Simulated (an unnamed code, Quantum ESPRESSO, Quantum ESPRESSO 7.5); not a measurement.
# Charging Ru(0001), 4 layers

How does the Fermi level of Ru(0001), 4 layers move as charge is added against a counter-electrode?

Program: Quantum ESPRESSO 7.5. Level of theory: plane-wave DFT, LDA, GBRV ultrasoft pseudopotentials (geometry by the unnamed code with PAW datasets; geometry under PBE). Results are calculated unless marked as measured.

Experimental background.

For Ru (polycrystalline sample, no single face), “Anisotropic work function of elemental crystals” (2019, arxiv:1902.07811) quotes earlier work: work function, loosely compared (polycrystalline sample, no single face) 4.7 eV.

## Step 1: Set-up

The cell holds 4 atoms: 4 Ru. Cell: a = 2.700 Å, b = 2.700 Å, c = 21.415 Å, α = 90.0°, β = 90.0°, γ = 60.0°. It derives from Ru. Vacuum lies along c.

## Step 2: Relaxation with the unnamed code

The geometry comes first, from a plane-wave PAW code, so that the later runs on this slab share one structure.

Contents of input.yaml:

```yaml
crystal:
  lattice:
    - [2.7, 0.0, 0.0]
    - [1.35, 2.3382685902, 0.0]
    - [0.0, 0.0, 21.4152]
  atoms:
    - { symbol: Ru, position: [0.6666666667, 0.6666666667, 0.3502185364] }
    - { symbol: Ru, position: [0.0, 0.0, 0.4500728455] }
    - { symbol: Ru, position: [0.6666666667, 0.6666666667, 0.5499271545] }
    - { symbol: Ru, position: [0.0, 0.0, 0.6497814636] }
kpoints:
  mp_grid: { grid: [12, 12, 1] }
hamiltonian:
  xc: pbe
scf:
  occupations: { method: fermi_dirac, width: 0.1 }
  convergence: { dr2_threshold: 1.0e-08 }
efield:
  axis: 3
  dipole_correction: true
  ramp_position: 0.97
  ramp_width: 0.04
relax:
  f_tol: 0.01
  constraints: [{ sites: [0, 1] }]
output:
  write_potential: true
  write_density: true
  volumetric_format: npy
```

On the command line:

```
> dft run input.yaml --threads 4 --pin off --max-ram 8192MiB --backend cpu --events-out ev --progress --plain --runs-dir out
```

Numbers of over 12 decimals in the logs are rounded to 6 here.

The log of the run:

```text
Engine: dft, aarch64-unknown-linux-gnu
Pseudopotentials: kind: paw
Pseudopotential: Ru, paw, valence charge 16, recommended cutoff 420 eV (normal), Ru.paw
Functional definition: PBE
  parameter kappa = 0.804
  parameter beta = 0.066725
  exchange = pbe_x(kappa = kappa, mu = beta*pi^2/3)
  correlation = pbe_c(beta = beta)
Crystal: 4 atoms, lattice volume = 135.201 Å³
Basis set: ecut = 420 eV, 2669 PW (Γ), exchange–correlation on 40×40×288 points (8 copies of the dense FFT grid, shifted against one another)
Bands: 39, of which v1, the nominal top of the filled ones, is band 32 counted from 1 (31 counted from 0)
Symmetry: 6 space group operations
k-points: 19 of 144 (time reversal used)
Non-local potential: Ru, projectors of the file, l = 0: 3, l = 1: 2, l = 2: 2, l = 3: 1
PAW form: soft (Blöchl's): semilocal exchange-correlation on the pseudo side does not see the compensation charge
PAW one-centre angular grid: Ru, 590 points (default); XC on 64 Gauss nodes
Initial density: superposition of atomic densities (neutral atoms: chi_scale 0, normalization atom), corrected by the library's trained network
Initial wavefunctions: pseudopotential atomic-orbital guess
Functional: x = pbe(κ = 0.804, μ = 0.219515), c = pbe(β = 0.066725)
SCF iter   1: F=—  HF=-23512.725324 eV  |F-HF|=—  |Δ(HF+E_count)|=         —  Δρ=8.55e-3  dr2=4.19e-1  ethr=1.77e-3  p=-0.000 e·Å  D=-2.81e-5 V/Å  ΔV_dip=0.00 eV  dr2_dipole=2.26e-6  V_vac-E_F(+/−)=4.75/4.75 eV  ⟨swp⟩=7.1  Hψ=3174  notcnv=0
efield: sawtooth ramp at fractional position 0.9700 (set: `efield.ramp_position`, or a place that a band, a saddle search or an elastic batch's reference lends), width 0.0400; the density the first Hamiltonian is built on has a dipole p = -0.000 e·Å; the dipole correction subtracts the counter field D = -2.81e-5 V/Å, which shifts the + side's vacuum level by +0.00 eV against the − side's; the planar-averaged density in the ramp window peaks in size at 3.7e-5 e/Å³
preconditioner: auto → LDOS  [metal: Δε(μ)=0.040 eV  Ē_g=4.722 eV  σ=0.100 eV  W_gap=0.10  n_scr=16 (ndim 8)  ℏωp=18.1 eV  f_vac=0.535  D(μ)=4.50/eV (n_scr^D=16)  β→1.0]
SCF iter   2: F=—  HF=-23512.720717 eV  |F-HF|=—  |Δ(HF+E_count)|=   4.61e-3  Δρ=3.52e-3  dr2=3.74e-2  ethr=6.55e-4  p=-0.000 e·Å  D=-2.08e-5 V/Å  ΔV_dip=0.00 eV  dr2_dipole=1.58e-6  V_vac-E_F(+/−)=5.00/5.00 eV  ⟨swp⟩=1.5  Hψ=912  notcnv=0
SCF iter   3: F=—  HF=-23512.717857 eV  |F-HF|=—  |Δ(HF+E_count)|=   2.86e-3  Δρ=7.53e-4  dr2=9.18e-4  ethr=5.84e-5  p=0.000 e·Å  D=3.50e-6 V/Å  ΔV_dip=-0.00 eV  dr2_dipole=1.58e-7  V_vac-E_F(+/−)=5.05/5.05 eV  ⟨swp⟩=2.1  Hψ=1035  notcnv=0
SCF iter   4: F=—  HF=-23512.717805 eV  |F-HF|=—  |Δ(HF+E_count)|=   5.19e-5  Δρ=1.91e-4  dr2=1.42e-4  ethr=1.43e-6  p=0.000 e·Å  D=3.07e-6 V/Å  ΔV_dip=-0.00 eV  dr2_dipole=2.20e-8  V_vac-E_F(+/−)=5.07/5.07 eV  ⟨swp⟩=2.4  Hψ=1300  notcnv=0
SCF iter   5: F=—  HF=-23512.717789 eV  |F-HF|=—  |Δ(HF+E_count)|=   1.63e-5  Δρ=6.12e-5  dr2=1.03e-5  ethr=2.22e-7  p=-0.000 e·Å  D=-1.52e-6 V/Å  ΔV_dip=0.00 eV  dr2_dipole=9.79e-9  V_vac-E_F(+/−)=5.08/5.08 eV  ⟨swp⟩=2.3  Hψ=1165  notcnv=0
SCF iter   6: F=—  HF=-23512.717784 eV  |F-HF|=—  |Δ(HF+E_count)|=   4.39e-6  Δρ=3.03e-5  dr2=1.60e-6  ethr=1.61e-8  p=-0.000 e·Å  D=-1.71e-6 V/Å  ΔV_dip=0.00 eV  dr2_dipole=1.12e-8  V_vac-E_F(+/−)=5.09/5.09 eV  ⟨swp⟩=2.9  Hψ=1403  notcnv=0
SCF iter   7: F=—  HF=-23512.717788 eV  |F-HF|=—  |Δ(HF+E_count)|=   3.45e-6  Δρ=9.85e-6  dr2=2.31e-7  ethr=2.51e-9  p=-0.000 e·Å  D=-3.97e-7 V/Å  ΔV_dip=0.00 eV  dr2_dipole=2.06e-9  V_vac-E_F(+/−)=5.09/5.09 eV  ⟨swp⟩=2.5  Hψ=1206  notcnv=0
SCF iter   8: F=—  HF=-23512.717788 eV  |F-HF|=—  |Δ(HF+E_count)|=   1.74e-7  Δρ=3.92e-6  dr2=3.19e-8  ethr=3.62e-10  p=0.000 e·Å  D=3.91e-7 V/Å  ΔV_dip=-0.00 eV  dr2_dipole=3.13e-10  V_vac-E_F(+/−)=5.09/5.09 eV  ⟨swp⟩=2.9  Hψ=1301  notcnv=0
SCF iter   9: F=-23512.717788 eV  HF=-23512.717788 eV  |F-HF|=1.08e-9  |Δ(HF+E_count)|=   2.40e-8  Δρ=1.03e-6  dr2=1.46e-9  ethr=1.56e-11  p=0.000 e·Å  D=6.37e-7 V/Å  ΔV_dip=-0.00 eV  dr2_dipole=3.34e-11  V_vac-E_F(+/−)=5.09/5.09 eV  ⟨swp⟩=10.7  Hψ=5578  notcnv=0
SCF 1 converged in 9 iterations: F = -23512.717788 eV  dr2 = 1.46e-9
  greatest PAW one-centre occupation: 0.998 electrons in one spin orbital (limit 2), on the Ru atom at site 3 (counted from 0), in its partial waves of l = 0
relax step   1: F+E_penalty+E_count = -23512.71778776 eV  Δ(F+E_penalty+E_count) = +0.000e0 eV  max|allowed force component| = 5.365e-1 eV/Å  Δτ_max = 0.0000 Å  (9 SCF iters, accepted)
Initial density: handed on by an earlier stage of this run
Initial wavefunctions: those handed on with the density
iter 1 solved again at ethr=2.66e-4 eV; its pass at ethr=3.10e-3 eV (dr2=1.70e-1 eV) is discarded
SCF iter   1: F=—  HF=-23512.732662 eV  |F-HF|=—  |Δ(HF+E_count)|=         —  Δρ=4.46e-3  dr2=1.54e-1  ethr=2.66e-4  p=0.000 e·Å  D=2.82e-7 V/Å  ΔV_dip=-0.00 eV  dr2_dipole=5.76e-2  V_vac-E_F(+/−)=5.08/5.08 eV  ⟨swp⟩=1.7  Hψ=2238  notcnv=0
efield: sawtooth ramp at fractional position 0.9700 (set: `efield.ramp_position`, or a place that a band, a saddle search or an elastic batch's reference lends), width 0.0400; the density the first Hamiltonian is built on has a dipole p = 0.000 e·Å; the dipole correction subtracts the counter field D = 2.82e-7 V/Å, which shifts the + side's vacuum level by -0.00 eV against the − side's; the planar-averaged density in the ramp window peaks in size at 1.9e-6 e/Å³
preconditioner: auto → LDOS  [metal: Δε(μ)=0.011 eV  Ē_g=4.777 eV  σ=0.100 eV  W_gap=0.03  n_scr=16 (ndim 8)  ℏωp=18.1 eV  f_vac=0.535  D(μ)=4.80/eV (n_scr^D=16)  β→1.0]
SCF iter   2: F=—  HF=-23512.729536 eV  |F-HF|=—  |Δ(HF+E_count)|=   3.13e-3  Δρ=1.55e-3  dr2=6.49e-3  ethr=2.40e-4  p=0.001 e·Å  D=1.95e-3 V/Å  ΔV_dip=-0.04 eV  dr2_dipole=4.47e-4  V_vac-E_F(+/−)=5.03/5.08 eV  ⟨swp⟩=1.8  Hψ=839  notcnv=0
SCF iter   3: F=—  HF=-23512.729735 eV  |F-HF|=—  |Δ(HF+E_count)|=   1.99e-4  Δρ=1.61e-3  dr2=8.26e-3  ethr=1.01e-5  p=0.002 e·Å  D=2.13e-3 V/Å  ΔV_dip=-0.05 eV  dr2_dipole=2.46e-4  V_vac-E_F(+/−)=5.03/5.08 eV  ⟨swp⟩=3.0  Hψ=1625  notcnv=0
SCF iter   4: F=—  HF=-23512.727753 eV  |F-HF|=—  |Δ(HF+E_count)|=   1.98e-3  Δρ=2.34e-4  dr2=1.62e-4  ethr=1.01e-5  p=0.002 e·Å  D=2.02e-3 V/Å  ΔV_dip=-0.04 eV  dr2_dipole=1.68e-5  V_vac-E_F(+/−)=5.03/5.07 eV  ⟨swp⟩=2.2  Hψ=1117  notcnv=0
SCF iter   5: F=—  HF=-23512.727737 eV  |F-HF|=—  |Δ(HF+E_count)|=   1.54e-5  Δρ=6.66e-5  dr2=1.32e-5  ethr=2.53e-7  p=0.001 e·Å  D=1.99e-3 V/Å  ΔV_dip=-0.04 eV  dr2_dipole=1.25e-7  V_vac-E_F(+/−)=5.03/5.07 eV  ⟨swp⟩=3.3  Hψ=1582  notcnv=0
[...]
preconditioner: auto → LDOS  [metal: Δε(μ)=0.014 eV  Ē_g=4.748 eV  σ=0.100 eV  W_gap=0.03  n_scr=16 (ndim 8)  ℏωp=18.1 eV  f_vac=0.535  D(μ)=4.73/eV (n_scr^D=16)  β→1.0]
SCF iter   2: F=—  HF=-23512.731426 eV  |F-HF|=—  |Δ(HF+E_count)|=   7.13e-4  Δρ=7.89e-4  dr2=1.72e-3  ethr=6.20e-5  p=0.001 e·Å  D=1.67e-3 V/Å  ΔV_dip=-0.04 eV  dr2_dipole=3.25e-4  V_vac-E_F(+/−)=5.04/5.07 eV  ⟨swp⟩=1.5  Hψ=912  notcnv=0
SCF iter   3: F=—  HF=-23512.731294 eV  |F-HF|=—  |Δ(HF+E_count)|=   1.32e-4  Δρ=7.08e-4  dr2=1.39e-3  ethr=2.69e-6  p=0.001 e·Å  D=1.20e-3 V/Å  ΔV_dip=-0.03 eV  dr2_dipole=1.16e-4  V_vac-E_F(+/−)=5.05/5.07 eV  ⟨swp⟩=3.0  Hψ=1617  notcnv=0
SCF iter   4: F=—  HF=-23512.731004 eV  |F-HF|=—  |Δ(HF+E_count)|=   2.90e-4  Δρ=9.26e-5  dr2=2.04e-5  ethr=2.18e-6  p=0.001 e·Å  D=1.35e-3 V/Å  ΔV_dip=-0.03 eV  dr2_dipole=5.39e-10  V_vac-E_F(+/−)=5.05/5.07 eV  ⟨swp⟩=2.0  Hψ=1061  notcnv=0
SCF iter   5: F=—  HF=-23512.731006 eV  |F-HF|=—  |Δ(HF+E_count)|=   1.05e-6  Δρ=3.12e-5  dr2=1.85e-6  ethr=3.19e-8  p=0.001 e·Å  D=1.37e-3 V/Å  ΔV_dip=-0.03 eV  dr2_dipole=1.11e-7  V_vac-E_F(+/−)=5.05/5.07 eV  ⟨swp⟩=2.9  Hψ=1506  notcnv=0
SCF iter   6: F=—  HF=-23512.731005 eV  |F-HF|=—  |Δ(HF+E_count)|=   1.65e-7  Δρ=1.16e-5  dr2=2.42e-7  ethr=2.89e-9  p=0.001 e·Å  D=1.37e-3 V/Å  ΔV_dip=-0.03 eV  dr2_dipole=4.10e-10  V_vac-E_F(+/−)=5.05/5.07 eV  ⟨swp⟩=2.4  Hψ=1079  notcnv=0
SCF iter   7: F=—  HF=-23512.731006 eV  |F-HF|=—  |Δ(HF+E_count)|=   2.12e-7  Δρ=3.83e-6  dr2=4.18e-8  ethr=3.79e-10  p=0.001 e·Å  D=1.37e-3 V/Å  ΔV_dip=-0.03 eV  dr2_dipole=5.14e-9  V_vac-E_F(+/−)=5.05/5.07 eV  ⟨swp⟩=3.2  Hψ=1474  notcnv=0
SCF iter   8: F=-23512.731006 eV  HF=-23512.731006 eV  |F-HF|=2.01e-8  |Δ(HF+E_count)|=   4.48e-8  Δρ=1.23e-6  dr2=4.61e-9  ethr=1.56e-11  p=0.001 e·Å  D=1.37e-3 V/Å  ΔV_dip=-0.03 eV  dr2_dipole=8.38e-11  V_vac-E_F(+/−)=5.05/5.08 eV  ⟨swp⟩=10.9  Hψ=5703  notcnv=0
SCF 3 converged in 8 iterations: F = -23512.731006 eV  dr2 = 4.61e-9
relax step   3: F+E_penalty+E_count = -23512.73100564 eV  Δ(F+E_penalty+E_count) = -3.262e-3 eV  max|allowed force component| = 1.726e-2 eV/Å  Δτ_max = 0.0292 Å  (8 SCF iters, accepted)
SCF iter   1: F=—  HF=-23512.731018 eV  |F-HF|=—  |Δ(HF+E_count)|=         —  Δρ=1.45e-4  dr2=1.15e-4  ethr=2.90e-6  p=0.001 e·Å  D=1.37e-3 V/Å  ΔV_dip=-0.03 eV  dr2_dipole=2.84e-5  V_vac-E_F(+/−)=5.05/5.08 eV  ⟨swp⟩=1.6  Hψ=1088  notcnv=0
efield: sawtooth ramp at fractional position 0.9700 (set: `efield.ramp_position`, or a place that a band, a saddle search or an elastic batch's reference lends), width 0.0400; the density the first Hamiltonian is built on has a dipole p = 0.001 e·Å; the dipole correction subtracts the counter field D = 1.37e-3 V/Å, which shifts the + side's vacuum level by -0.03 eV against the − side's; the planar-averaged density in the ramp window peaks in size at 2.4e-6 e/Å³
preconditioner: auto → LDOS  [metal: Δε(μ)=0.015 eV  Ē_g=4.750 eV  σ=0.100 eV  W_gap=0.04  n_scr=16 (ndim 8)  ℏωp=18.1 eV  f_vac=0.535  D(μ)=4.75/eV (n_scr^D=16)  β→1.0]
SCF iter   2: F=—  HF=-23512.731016 eV  |F-HF|=—  |Δ(HF+E_count)|=   1.56e-6  Δρ=6.01e-5  dr2=8.68e-6  ethr=1.79e-7  p=0.001 e·Å  D=1.33e-3 V/Å  ΔV_dip=-0.03 eV  dr2_dipole=1.52e-6  V_vac-E_F(+/−)=5.05/5.08 eV  ⟨swp⟩=2.1  Hψ=1115  notcnv=0
SCF iter   3: F=—  HF=-23512.731019 eV  |F-HF|=—  |Δ(HF+E_count)|=   2.60e-6  Δρ=4.47e-5  dr2=5.78e-6  ethr=1.36e-8  p=0.001 e·Å  D=1.37e-3 V/Å  ΔV_dip=-0.03 eV  dr2_dipole=6.25e-7  V_vac-E_F(+/−)=5.05/5.08 eV  ⟨swp⟩=3.2  Hψ=1600  notcnv=0
SCF iter   4: F=—  HF=-23512.731018 eV  |F-HF|=—  |Δ(HF+E_count)|=   9.38e-7  Δρ=4.56e-6  dr2=4.16e-8  ethr=9.03e-9  p=0.001 e·Å  D=1.36e-3 V/Å  ΔV_dip=-0.03 eV  dr2_dipole=5.26e-11  V_vac-E_F(+/−)=5.05/5.08 eV  ⟨swp⟩=2.1  Hψ=1057  notcnv=0
SCF iter   5: F=-23512.731018 eV  HF=-23512.731018 eV  |F-HF|=2.98e-8  |Δ(HF+E_count)|=   3.99e-8  Δρ=1.52e-6  dr2=3.09e-9  ethr=1.56e-11  p=0.001 e·Å  D=1.35e-3 V/Å  ΔV_dip=-0.03 eV  dr2_dipole=3.23e-10  V_vac-E_F(+/−)=5.05/5.08 eV  ⟨swp⟩=11.5  Hψ=5982  notcnv=0
SCF 4 converged in 5 iterations: F = -23512.731018 eV  dr2 = 3.09e-9
relax step   4: F+E_penalty+E_count = -23512.73101781 eV  Δ(F+E_penalty+E_count) = -1.217e-5 eV  max|allowed force component| = 1.125e-3 eV/Å  Δτ_max = 0.0018 Å  (5 SCF iters, accepted)
NSCF: frozen V_eff on 19 k-points
the band table was solved once a step of the walk had ended and its energy, with any forces and stress, was formed, with the checks that follow a solve (3148 applications of the Hamiltonian). They found nothing against the state; the energy, forces and stress were not computed again (output.eigenvalues in the input reference)
WARN: The output density's exchange-correlation potential varies sharply where the density is thin. Do not read a vacuum level from v_tot or v_xc, or from such a field of the output density. On a cell that repeats whose density bears no net charge and no dipole along the vacuum's axis use v_es (v_loc + v_h of the components); under efield.dipole_correction with no amplitude use v_es + v_field, which holds any externa [...]
SCF converged after 5 iterations
Free energy (F): -23512.731018 eV
Harris-Foulkes:  -23512.731018 eV  (|F-HF|=2.98e-8)
Internal energy: -23512.573867 eV  (E = F + TS)
E sigma→0 (E₀):  -23512.652442 eV
Entropy (-TS):   -0.157151 eV (-39.288 meV/atom)
Fermi energy:    6.488312 eV
Dipole field:    D = 0.001382 V/Å  (p = 0.001033 e·Å, saw-weighted, corrected)
Work function:   Φ+ = 5.0466 eV   Φ− = 5.0762 eV
Levels:          The Fermi level and band energies are counted from a zero that moves with the ramp; work functions are not
--- Per-component energies (eV) ---
  E_band       = -1291.631515
  E_kinetic    = 2053.443625
  E_local      = -83033.618143  (includes V_loc(G=0)·N_el)
  E_nonlocal   = 1374.135237
  E_hartree    = 40077.471389
  E_xc         = -759.231874
  E_vxc        = -952.779133  (∫ρ·V_xc dr)
  E_paw        = -13843.558117  (= ΣΔE_a)
  E_vpaw       = -887.741941  (= ΣTr[D̂ρ^β])
  E_aug_tail   = -0.000773  (compensation charges beyond the density's cutoff)
  E_efield     = 0.000001  (sawtooth field / dipole correction)
  E_vefield    = -0.018558  (∫n·V_field dr)
  E_ewald      = 30618.784789
  E_smearing   = -0.157151  (= −TS)
  E_closure    = 0.000000  (closes the sum)
  Σ components = -23512.731018   (vs F -23512.731018, Δ=0.00e0)
--- Forces (eV/Å), atoms counted from 1 ---
  atom   1  Ru     0.00000000     0.00000000     0.46934493
  atom   2  Ru    -0.00000000     0.00000000    -0.47021964
  atom   3  Ru    -0.00000000    -0.00000000     0.00112454
  atom   4  Ru    -0.00000000    -0.00000000    -0.00021777
  max |Σ_I F_I| component: 3.21e-5 eV/Å
--- Band table (eV; the first three rows and the last of 19) ---
  k-point 0: bands = [... 28 lower, 4.5223, 4.5223, 4.7233, 5.6731, 5.6731, 6.5893, 6.6554, 6.6554, ... 3 higher]
  k-point 1: bands = [... 28 lower, 4.5551, 4.6898, 4.7849, 5.5028, 5.6169, 6.1082, 6.3799, 6.5968, ... 3 higher]
  k-point 2: bands = [... 28 lower, 4.6193, 4.8929, 5.0437, 5.1802, 5.4978, 5.7344, 6.2236, 6.5052, ... 3 higher]
  k-point 18: bands = [... 28 lower, 4.4405, 5.2847, 5.8704, 7.1213, 7.1559, 7.1814, 7.6185, 7.6558, ... 3 higher]
--- Relaxed structure (4 steps of the walk, 4 accepted, 0 SCFs on fresh bases) ---
  F+E_penalty+E_count = -23512.73101781 eV   max|allowed force component| = 1.125e-3 eV/Å
  atoms:
    - { symbol: Ru, position: [0.666667, 0.666667, 0.350219] }
    - { symbol: Ru, position: [0.0, 0.0, 0.450073] }
    - { symbol: Ru, position: [0.666667, 0.666667, 0.550751] }
    - { symbol: Ru, position: [-1.4367858544218833e-18, 0, 0.648150] }
```

It took 7.6 s on 4 threads of Arm Neoverse V2, shared host; peak memory 0.43 GiB.

Relaxation path:

```tsv
step	energy less that of the first step (eV)	largest force component (eV/Å)
1	0.0000	0.5365
2	-0.0100	0.2640
3	-0.0132	0.0173
4	-0.0132	0.0011
```

Forces are held to the 6 operations that the run works with; a distortion that breaks them can't arise in this run.

The atoms that moved most (Å):

```tsv
atom	dx	dy	dz	length
Ru4	0.000	0.000	-0.035	0.035
Ru3	0.000	0.000	0.018	0.018
```

Final coordinates:

```cif
data_structure
_symmetry_space_group_name_H-M 'P 1'
_symmetry_Int_Tables_number 1
_cell_length_a 2.7000
_cell_length_b 2.7000
_cell_length_c 21.4152
_cell_angle_alpha 90.000
_cell_angle_beta 90.000
_cell_angle_gamma 60.000
_cell_volume 135.20
loop_
_atom_site_label
_atom_site_type_symbol
_atom_site_fract_x
_atom_site_fract_y
_atom_site_fract_z
_atom_site_occupancy
Ru1 Ru 0.66667 0.66667 0.35022 1
Ru2 Ru 0.00000 0.00000 0.45007 1
Ru3 Ru 0.66667 0.66667 0.55075 1
Ru4 Ru 0.00000 0.00000 0.64815 1
```

The relaxation lowers the energy by 3 meV an atom. Held were the atoms numbered 1 and 2; the forces quoted are those on the free ones.

Read from the output:

```
free energy                     : -23512.7310 eV
energy at zero smearing         : -23512.6524 eV
smearing term TS                : 0.1572 eV
Fermi energy                    : 6.488 eV
symmetry operations             : 6
work function of the upper face : 5.047 eV
work function of the lower face : 5.076 eV
dipole along the normal         : 0.001033 e·Å
```

(Part 1 of 6 ends here.)

[Logs are printed without paths, hosts, clocks, repeated set-up lines and the standing remarks that a program may print on its own settings, such as how far it seeks lower states.]

[Hosts, paths, dates, database ids (printed as entryN), source tags and the programs' standing remarks are cut or masked in the printed files.]

[Maps of the electrostatic potential energy from the unnamed code leave out the sawtooth potential of an applied field or a dipole correction, so their vacuum need not be flat; planar profiles and work functions include it.]
